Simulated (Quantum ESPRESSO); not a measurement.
Some values are withheld and marked by numbers in brackets.

```
BeSe (F-43m): how dense a q mesh
1.0
    -2.54229    0.00000    2.54229
     0.00000    2.54229    2.54229
    -2.54229    2.54229    0.00000
Be Se
1 1
Direct
  0.00000 0.00000 0.00000
  0.25000 0.25000 0.25000
# method: DFT LDA, scalar-relativistic, plane waves, GBRV ultrasoft pseudopotentials
# program: Quantum ESPRESSO 7.5
# settings of one run: cutoff 45 Ry, 8×8×8 k-mesh, fixed occupations, response threshold 1.00e-18, field response on, 4×4×4 q-mesh
# notes: The database entry behind the starting cell differs from later determinations by our own check (about 1.3 % short). The two densest meshes still part, so the bands between solved points are not converged. Each mesh is exact only on its own points: even meshes hold the zone-boundary points at one half, odd ones interpolate them. These are harmonic frequencies at zero temperature: anharmonic shifts and linewidths and thermal expansion are left out.
# space group after relaxation: F-43m
# volume per atom: 16.4 Å³
# gap on the k-mesh: 2.39 eV
# highest optical zone-centre mode (no LO-TO term): 523.0 cm⁻¹
# highest mode moved by the LO-TO term: [1]
# mean high-frequency dielectric constant: 6.20
# largest Born charge in size (third of the trace): 1.49 e
# mean static dielectric constant: 7.70
# q mesh: 4×4×4
# lowest mode on the q mesh (acoustic ones at the zone centre apart): 77.0 cm⁻¹
# zero-point energy per atom: 62.6 meV
# heat capacity at 300 K: 19.5 J/(mol atoms K)
# vibrational entropy at 300 K: 21.4 J/(mol atoms K)
# imaginary modes on the q mesh: none
```

Fill in the bracketed values.

[1] highest mode moved by the LO-TO term (BeSe): 583.2 cm⁻¹. Along the directions run, the highest mode that the macroscopic field moves lies at 583 cm⁻¹.

Wall times in the study that this comes from, which may hold more runs than are used here (LDA, BeSe, 2 atoms, cutoff 45 Ry), on shared hosts:

| program | run | k-mesh | q-mesh | hardware | runs | wall time |
| --- | --- | --- | --- | --- | --- | --- |
| Quantum ESPRESSO's pw.x | SCF | 6×6×6 to 8×8×8 | – | 4 MPI ranks of Arm Neoverse V2 | 2 | 1.7 to 3 s each |
| Quantum ESPRESSO's pw.x | cell relaxation | 8×8×8 | – | 4 MPI ranks of Arm Neoverse V2 | 1 | 9.1 s |
| Quantum ESPRESSO's ph.x | phonons by linear response | 8×8×8 | 1×1×1 to 4×4×4 | 4 MPI ranks of Arm Neoverse V2 | 4 | 38 s to 16 min each |
| Quantum ESPRESSO's q2r.x | real-space force constants | 8×8×8 | 1×1×1 to 4×4×4 | 1 thread of Arm Neoverse V2 | 2 | 0.48 to 0.49 s each |
| Quantum ESPRESSO's matdyn.x | phonon dispersion | 8×8×8 | 1×1×1 to 4×4×4 | 1 thread of Arm Neoverse V2 | 4 | 0.48 to 0.5 s each |
| Quantum ESPRESSO's matdyn.x | phonon density of states | 8×8×8 | 1×1×1 to 4×4×4 | 1 thread of Arm Neoverse V2 | 4 | 3.9 to 4.4 s each |
| Quantum ESPRESSO's dynmat.x | zone-centre modes, IR and Raman | 8×8×8 | – | 1 thread of Arm Neoverse V2 | 2 | 0.47 to 0.48 s each |

Each time is that of one step. Some steps read the files of earlier runs, which need not all be listed here.

[Host names and launcher messages were left out of these logs when they were recorded.]

[Logs are printed without paths, hosts, clocks, repeated set-up lines and the standing remarks that a program may print on its own settings, such as how far it seeks lower states.]

[Hosts, paths, dates, database ids (printed as entryN), source tags and the programs' standing remarks are cut or masked in the printed files.]
